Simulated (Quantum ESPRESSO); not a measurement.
# TiC (Fm-3m): what a setting does to the phonons, part 3 of 3

Which settings are enough for the phonons of TiC (Fm-3m)?

Quantum ESPRESSO 7.5; DFT LDA, scalar-relativistic, plane waves, PseudoDojo norm-conserving pseudopotentials.

So far. Step 5 (Linear response at Γ): The acoustic modes at Γ come out as far as 1.5 cm⁻¹ from zero, where they should vanish, a small numerical error. Step 6 (Zone-centre analysis): The rule moves no optical mode by more than 0.1 cm⁻¹. The relaxed cell has a = 4.263 Å (conventional setting).

The database entry behind the starting cell differs from later determinations by our own check (0.1 to 0.3 % short, probably kX units), so it need not match the best structure at ambient conditions.

### 17. Self-consistent run for the response, k mesh 14×14×14

File scf.in:

```
&CONTROL
  calculation = 'scf'
  prefix      = 'x'
  outdir      = './tmp'
  pseudo_dir  = './pseudo'
  tprnfor     = .true.
  tstress     = .true.
/
&SYSTEM
  ibrav       = 2
  celldm(1)   = 8.05573418
  nat         = 2
  ntyp        = 2
  ecutwfc     = 92.0
  occupations = 'smearing'
  smearing    = 'mv'
  degauss     = 0.02
/
&ELECTRONS
  conv_thr         = 1.0d-12
  mixing_beta      = 0.7
  electron_maxstep = 100
/
ATOMIC_SPECIES
 Ti     47.8670  Ti.upf
 C      12.0110  C.upf
ATOMIC_POSITIONS crystal
 Ti     0.000000000   0.000000000   0.000000000
 C      0.500000000   0.500000000   0.500000000
K_POINTS automatic
 14 14 14 0 0 0
```

The run is started by

```
$ OMP_NUM_THREADS=1 mpirun -n 8 pw.x -nk 8 -in scf.in > scf.out
```

What it wrote:

```text
[banners, grids, parts of the stress and lines that vanish by symmetry left out]
[banner, memory and clock lines left out]
Program PWSCF v.7.5

[...]
kinetic-energy cutoff     =      92.0000  Ry
     charge density cutoff     =     368.0000  Ry
     scf convergence threshold =      1.0E-12
[...]
Exchange-correlation= SLA  PW   NOGX NOGC
                           (   1   4   0   0   0   0   0)
[...]
48 Sym. Ops., with inversion, found
[...]
number of k points=   104  Marzari-Vanderbilt smearing, width (Ry)=  0.0200
[...]
End of self-consistent calculation
[...]
the Fermi energy is    15.2380 ev
!    total energy              =    -130.89665394 Ry
[...]
convergence has been achieved in  19 iterations
[...]
atom    1 type  1   force =    -0.00000000   -0.00000000    0.00000000
     atom    2 type  2   force =    -0.00000000    0.00000000    0.00000000
     Total force =     0.000000     Total SCF correction =     0.000000
[...]
total   stress  (Ry/bohr**3)                   (kbar)     P=       -0.01
[...]
XML data file, charge density, pseudopotentials, collected wavefunctions
```

It took 11 s on 8 MPI ranks of Arm Neoverse V1, shared host; 87 s of CPU time.

### 18. Linear response at Γ, k mesh 14×14×14

It starts from a fresh copy of the ground state of step 17.

File ph.in:

```
phonons
&INPUTPH
  prefix       = 'x'
  outdir       = './tmp'
  fildyn       = 's.dyn'
  tr2_ph       = 1.0d-18
  alpha_mix(1) = 0.4
  nmix_ph      = 8
/
0.000000000000 0.000000000000 0.000000000000
```

The run is started by

```
$ OMP_NUM_THREADS=1 mpirun -n 8 ph.x -nk 8 -in ph.in > ph.out
```

What it wrote:

```text
[banners, grids, parts of the stress and lines that vanish by symmetry left out]
[banner, memory and clock lines left out]
Program PHONON v.7.5

[...]
Exchange-correlation= PW
                           (   1   4   0   0   0   0   0)
[...]
kinetic-energy cut-off    =      92.0000  Ry
     charge density cut-off    =     368.0000  Ry
     convergence threshold     =      1.0E-18
[...]
Exchange-correlation= PW
                           (   1   4   0   0   0   0   0)
[...]
q = (   0.0000000   0.0000000   0.0000000 )
     49 Sym.Ops. (with q -> -q+G )
     G cutoff =  604.9205  (  15593 G-vectors)     FFT grid: ( 36, 36, 36)
     number of k points=   104  Marzari-Vanderbilt smearing, width (Ry)=  0.0200
[...]
Mode symmetry, O_h (m-3m)  point group:
[...]
Representation #   1 modes #   1   2   3
[...]
End of self-consistent calculation
     Convergence has been achieved
     Representation #   2 modes #   4   5   6
[...]
End of self-consistent calculation
     Convergence has been achieved
[...]
q = (    0.000000000   0.000000000   0.000000000 )
[...]
freq (    1) =       0.054967 [THz] =       1.833504 [cm-1]
     freq (    2) =       0.054967 [THz] =       1.833504 [cm-1]
     freq (    3) =       0.054967 [THz] =       1.833504 [cm-1]
     freq (    4) =      16.644188 [THz] =     555.190365 [cm-1]
     freq (    5) =      16.644188 [THz] =     555.190365 [cm-1]
     freq (    6) =      16.644188 [THz] =     555.190365 [cm-1]
[...]
Mode symmetry, O_h (m-3m)  point group:
     freq (   1-   3) =          1.8  [cm-1]   --> T_1u G_15  G_4- I
     freq (   4-   6) =        555.2  [cm-1]   --> T_1u G_15  G_4- I
```

It took 84 s on 8 MPI ranks; 11 min of CPU time.

### 19. Linear response at Γ, k mesh 16×16×16

It starts from a fresh copy of the ground state of step 4.

ph.in is that of step 18.

What it wrote:

```text
[banners, grids, parts of the stress and lines that vanish by symmetry left out]
[banner, memory and clock lines left out]
Program PHONON v.7.5

[...]
Exchange-correlation= PW
                           (   1   4   0   0   0   0   0)
[...]
kinetic-energy cut-off    =      92.0000  Ry
     charge density cut-off    =     368.0000  Ry
     convergence threshold     =      1.0E-18
[...]
Exchange-correlation= PW
                           (   1   4   0   0   0   0   0)
[...]
q = (   0.0000000   0.0000000   0.0000000 )
     49 Sym.Ops. (with q -> -q+G )
     G cutoff =  604.9205  (  15593 G-vectors)     FFT grid: ( 36, 36, 36)
     number of k points=   145  Marzari-Vanderbilt smearing, width (Ry)=  0.0200
[...]
Mode symmetry, O_h (m-3m)  point group:
[...]
Representation #   1 modes #   1   2   3
[...]
End of self-consistent calculation
     Convergence has been achieved
     Representation #   2 modes #   4   5   6
[...]
End of self-consistent calculation
     Convergence has been achieved
[...]
q = (    0.000000000   0.000000000   0.000000000 )
[...]
freq (    1) =       0.044674 [THz] =       1.490154 [cm-1]
     freq (    2) =       0.044674 [THz] =       1.490154 [cm-1]
     freq (    3) =       0.044674 [THz] =       1.490154 [cm-1]
     freq (    4) =      16.553434 [THz] =     552.163112 [cm-1]
     freq (    5) =      16.553434 [THz] =     552.163112 [cm-1]
     freq (    6) =      16.553434 [THz] =     552.163112 [cm-1]
[...]
Mode symmetry, O_h (m-3m)  point group:
     freq (   1-   3) =          1.5  [cm-1]   --> T_1u G_15  G_4- I
     freq (   4-   6) =        552.2  [cm-1]   --> T_1u G_15  G_4- I
```

Run time: 1.9 min. Hardware: 8 MPI ranks; 16 min of CPU time.

The highest optical mode lies at 552.2 cm⁻¹, -3.0 from the run before.

### 20. The series together: k divisions

No sum rule. Series, by row:

| k divisions (longest) | mode 1 (cm⁻¹) | mode 2 (cm⁻¹) | mode 3 (cm⁻¹) | mode 4 (cm⁻¹) | mode 5 (cm⁻¹) | mode 6 (cm⁻¹) | pressure (GPa) | CPU time (s) |
| --- | --- | --- | --- | --- | --- | --- | --- | --- |
| 4 | 2.12 | 2.12 | 2.12 | 490.4 | 490.4 | 490.4 | -1.09 | 91.4 |
| 6 | 2.31 | 2.31 | 2.31 | 493.4 | 493.4 | 493.4 | 0.05 | 148.2 |
| 8 | 2.13 | 2.13 | 2.13 | 564.5 | 564.5 | 564.5 | 0 | 254.3 |
| 10 | 1.03 | 1.03 | 1.03 | 550 | 550 | 550 | 0.02 | 371.1 |
| 12 | -0.68 | -0.68 | -0.68 | 552.7 | 552.7 | 552.7 | -0.01 | 537.3 |
| 14 | 1.83 | 1.83 | 1.83 | 555.2 | 555.2 | 555.2 | 0 | 757.1 |
| 16 | 1.49 | 1.49 | 1.49 | 552.2 | 552.2 | 552.2 | 0.01 | 1066 |

Shifts of the modes along the series. Table of frequency less that of the tightest run, optical mode 1 by k divisions:

| k divisions | frequency less that of the tightest run, optical mode 1 (cm⁻¹) |
| --- | --- |
| 4.00 | -61.7 |
| 6.00 | -58.7 |
| 8.00 | 12.4 |
| 10.00 | -2.13 |
| 12.00 | 0.58 |
| 14.00 | 3.03 |
| 16.00 | 0 |

The loosest runs are far off; in its optical modes the run next to the reference lies 3.03 cm⁻¹ from it.

### 21. Summary of results

| Property | Result |
| --- | --- |
| space group after relaxation | Fm-3m |
| volume per atom | 9.68 Å³ |
| highest optical zone-centre mode (no LO-TO term) | 552.2 cm⁻¹ |
| imaginary optical modes at the zone centre (no q mesh in this session) | none |
| shift between the two tightest values of k divisions | 3.0 cm⁻¹ |

**Reading.** The step to the tightest k divisions still moves a mode by 3.0 cm⁻¹, so that series is not converged. Over the series in k divisions the highest listed mode runs from 490.4 to 564.5 cm⁻¹ and the CPU time spans a factor of 12. At the LDA level the optical modes of TiC (Fm-3m) at the zone centre lie at 552 cm⁻¹. These are harmonic frequencies at zero temperature: anharmonic shifts and linewidths and thermal expansion are left out. In a metal the frequencies hang on the k mesh and the smearing, most of all near Kohn anomalies.

[Host names and launcher messages were left out of these logs when they were recorded.]

[Logs are printed without paths, hosts, clocks, repeated set-up lines and the standing remarks that a program may print on its own settings, such as how far it seeks lower states.]

[Hosts, paths, dates, database ids (printed as entryN), source tags and the programs' standing remarks are cut or masked in the printed files.]
